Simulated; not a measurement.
**C: what the settings do to the optical spectrum**

Aim: to see which settings the spectrum of C depends on, and what each costs.

Method: DFT, PBE, plane-wave PAW, default files, scalar-relativistic, independent-particle optical response without local fields.

Report form: the programs' logs are mostly left out.

**1. The structure**

The cell holds 2 atoms: 2 C. Cell: a = 2.470 Å, b = 2.470 Å, c = 23.868 Å, α = 90.0°, β = 90.0°, γ = 60.0°. It derives from C. One layer cut from layered C. Vacuum lies along c. The height across the vacuum is the one that the program set for its solve, not the one typed.

**2. Relaxation**

The structure was built or cut out here, so it is relaxed before any spectrum is computed.

This step: DFT, PBE, plane-wave PAW, default files, scalar-relativistic, relaxation.

input.yaml reads:

```yaml
crystal:
  lattice:
    - [2.47, 0.0, 0.0]
    - [1.235, 2.13908275, 0.0]
    - [0.0, 0.0, 16.03395]
  atoms:
    - { symbol: C, position: [0.0, 0.0, 0.49894131] }
    - { symbol: C, position: [0.66666667, 0.66666667, 0.50105869] }
  periodic: [true, true, false]
kpoints:
  mp_grid: { grid: [12, 12, 1] }
scf:
  occupations: { method: fermi_dirac, width: 0.05 }
hamiltonian:
  xc: pbe
  pseudopotentials: { kind: paw }
output:
  forces: true
  stress: true
relax:
  f_tol: 0.02
  max_steps: 50
  cell: {}
```

Started as:

```
$ dft run input.yaml --threads 4 --pin off --max-ram 8192MiB --backend cpu --events-out ev --progress --plain --runs-dir out
```

Wall time 2.3 s (4 threads of Arm Neoverse V1, shared host); peak memory 0.34 GiB; 6.8 s of CPU time.

With the open boundary the program solves in a cell lengthened to 23.9 Å along the normal; volumes below are of that cell.

Relaxation path:

```
step  energy less that of the first step (eV)  largest force component (eV/Å)  volume (Å³)
   1                                   0.0000                          0.5703       126.11
   2                                  -0.0088                          0.1855       126.03
   3                                  -0.0101                          0.0093       125.57
   4                                  -0.0101                          0.0000       125.76
  5*                                  -0.0099                          0.0001       125.76
```

Relaxation steps marked * repeat the geometry before them on a plane-wave basis chosen anew for their cell, so energy and pressure can jump there.

Forces are held to the 12 operations that the run works with; a distortion that breaks them can't arise in this run.

```
cell as run  before  after  change
      a (Å)   2.470  2.467  -0.1 %
      b (Å)   2.470  2.467  -0.1 %
```

The atoms that moved most (Å, along periodic axes as changes of fractional coordinates times the final cell, across vacuum about the mean position):

| atom | dx | dy | dz | length |
| --- | --- | --- | --- | --- |
| C1 | 0.000 | 0.000 | 0.017 | 0.017 |
| C2 | 0.000 | 0.000 | -0.017 | 0.017 |

The relaxed structure:

```cif
data_structure
_symmetry_space_group_name_H-M 'P 1'
_symmetry_Int_Tables_number 1
_cell_length_a 2.4666
_cell_length_b 2.4666
_cell_length_c 23.8679
_cell_angle_alpha 90.000
_cell_angle_beta 90.000
_cell_angle_gamma 60.000
_cell_volume 125.76
loop_
_atom_site_label
_atom_site_type_symbol
_atom_site_fract_x
_atom_site_fract_y
_atom_site_fract_z
_atom_site_occupancy
C1 C 0.00000 0.00000 0.33589 1
C2 C 0.66667 0.66667 0.33589 1
```

The relaxation ends with a largest force component of 5.1e-5 eV/Å.

**3. Spectrum**

With the density converged, the vertical transitions are summed over the zone.

This step: DFT, PBE, plane-wave PAW, default files, scalar-relativistic, independent-particle optical response without local fields.

input.yaml reads:

```yaml
crystal:
  lattice:
    - [2.4666357225, 0.0, 0.0]
    - [1.2333178612, 2.1361691975, 0.0]
    - [0.0, 0.0, 15.0]
  atoms:
    - { symbol: C, position: [0.0, 0.0, 0.5000001005] }
    - { symbol: C, position: [0.6666666667, 0.6666666667, 0.4999998995] }
kpoints:
  mp_grid: { grid: [16, 16, 1] }
scf:
  occupations: { method: fermi_dirac, width: 0.1 }
hamiltonian:
  xc: pbe
  pseudopotentials: { kind: paw }
output:
  optics:
    e_range: [0, 10]
    de: 0.05
    sigma: 0.05
    drude_damping: 0.03
    nscf_kmesh: { grid: [30, 30, 1] }
    bands: { spectra_wanted_up_to: 10 }
```

Wall time 8.8 s (4 threads); peak memory 0.88 GiB; 33 s of CPU time.

Numbers from this step:

```
strongest absorbance peak                           : 4.042 eV
peak absorbance                                     : 13.88 %
bands summed                                        : 17
spectra valid up to                                 : 15.88 eV
program's estimate of the k-sum error in Im epsilon : 0.16 %
electrons in the f-sum                              : 6.216
```

Table of absorbance of the free sheet, E ∥ x or y by photon energy; read off at these points:

```csv
photon energy (eV),"absorbance of the free sheet, E ∥ x or y (%)"
0.500,1.97
0.750,2.23
1.000,2.35
1.250,2.45
1.500,2.56
1.750,2.69
2.000,2.85
2.250,3.06
2.500,3.32
2.750,3.65
3.000,4.09
3.250,4.69
3.500,5.59
3.750,7.14
4.000,12.7
4.050,13.8
4.250,7.49
4.500,5.16
4.750,3.90
5.000,3.08
5.250,2.49
5.500,2.06
5.750,1.72
6.000,1.45
6.250,1.23
6.500,1.06
6.750,0.911
7.000,0.790
7.250,0.689
7.500,0.602
7.750,0.529
8.000,0.466
8.250,0.412
8.500,0.366
8.750,0.325
9.000,0.290
9.250,0.259
9.500,0.232
9.750,0.209
10.000,0.190
```

The absorbance of the free sheet, E ∥ x or y has its highest peak at 4.05 eV.

**4. Line width, 0.03 eV**

The broadening is typed; it stands in for lifetimes and for the finite mesh, and it sets peak heights.

input.yaml: that of step 3 with these lines changed.

```diff
@@ -19,3 +19,3 @@
     de: 0.05
-    sigma: 0.05
+    sigma: 0.03
     drude_damping: 0.03
```

Run time: 9.1 s. Hardware: 4 threads; peak memory 0.85 GiB; 34 s of CPU time.

This step gave:

| Quantity | Value |
| --- | --- |
| strongest absorbance peak | 4.044 eV |
| peak absorbance | 14.94 % |
| spectra valid up to | 15.94 eV |
| program's estimate of the k-sum error in Im epsilon | 0.25 % |

The absorbance of the free sheet has structure finer than the step of the table below, so its rows give means over 0.5 eV, whole bins alone (the curve runs from 0.3 to 10 eV). Peaks (eV: height): base run 4.05: 13.8; line width, 0.03 eV 4.05: 14.9.

The runs together. The absorbance of the free sheet by photon energy; means over each step:

```csv
photon energy (eV),base run (%),"line width, 0.03 eV (%)"
1.0,2.35,2.35
1.5,2.56,2.56
2.0,2.86,2.86
2.5,3.33,3.33
3.0,4.12,4.12
3.5,5.70,5.69
4.0,9.84,9.85
4.5,5.33,5.32
5.0,3.12,3.12
5.5,2.07,2.07
6.0,1.46,1.46
6.5,1.06,1.06
7.0,0.794,0.793
7.5,0.605,0.604
8.0,0.468,0.468
8.5,0.367,0.367
9.0,0.291,0.291
9.5,0.233,0.233
```

The strongest peak stays at 4.04 eV, at about the same cost.

**5. Summary of results**

```json
{"strongest absorbance peak": "4.04 eV", "peak absorbance": "13.9 %"}
```

What this shows: In the base run the highest peak of the absorbance, the carriers’ rise at the lowest energies apart, is 13.9 % of normally incident light, at 4.04 eV (E ∥ x, up to 10 eV). The carriers' damping of 0.03 eV is typed, not computed; it shapes the response at the lowest energies. In the base run the cell is 15.0 Å high, and the in-plane polarisability is (ε − 1) times that height over 4π; a run in another cell uses its own height. The bands touch at points that the ground state's mesh misses, so this is a semimetal, and its carriers come from the smearing. The Fermi-Dirac width of 0.1 eV acts as an electron temperature of 1200 K in the carriers' term.

[Logs are printed without paths, hosts, clocks, repeated set-up lines and the standing remarks that a program may print on its own settings, such as how far it seeks lower states.]

[Hosts, paths, dates, database ids (printed as entryN), source tags and the programs' standing remarks are cut or masked in the printed files.]
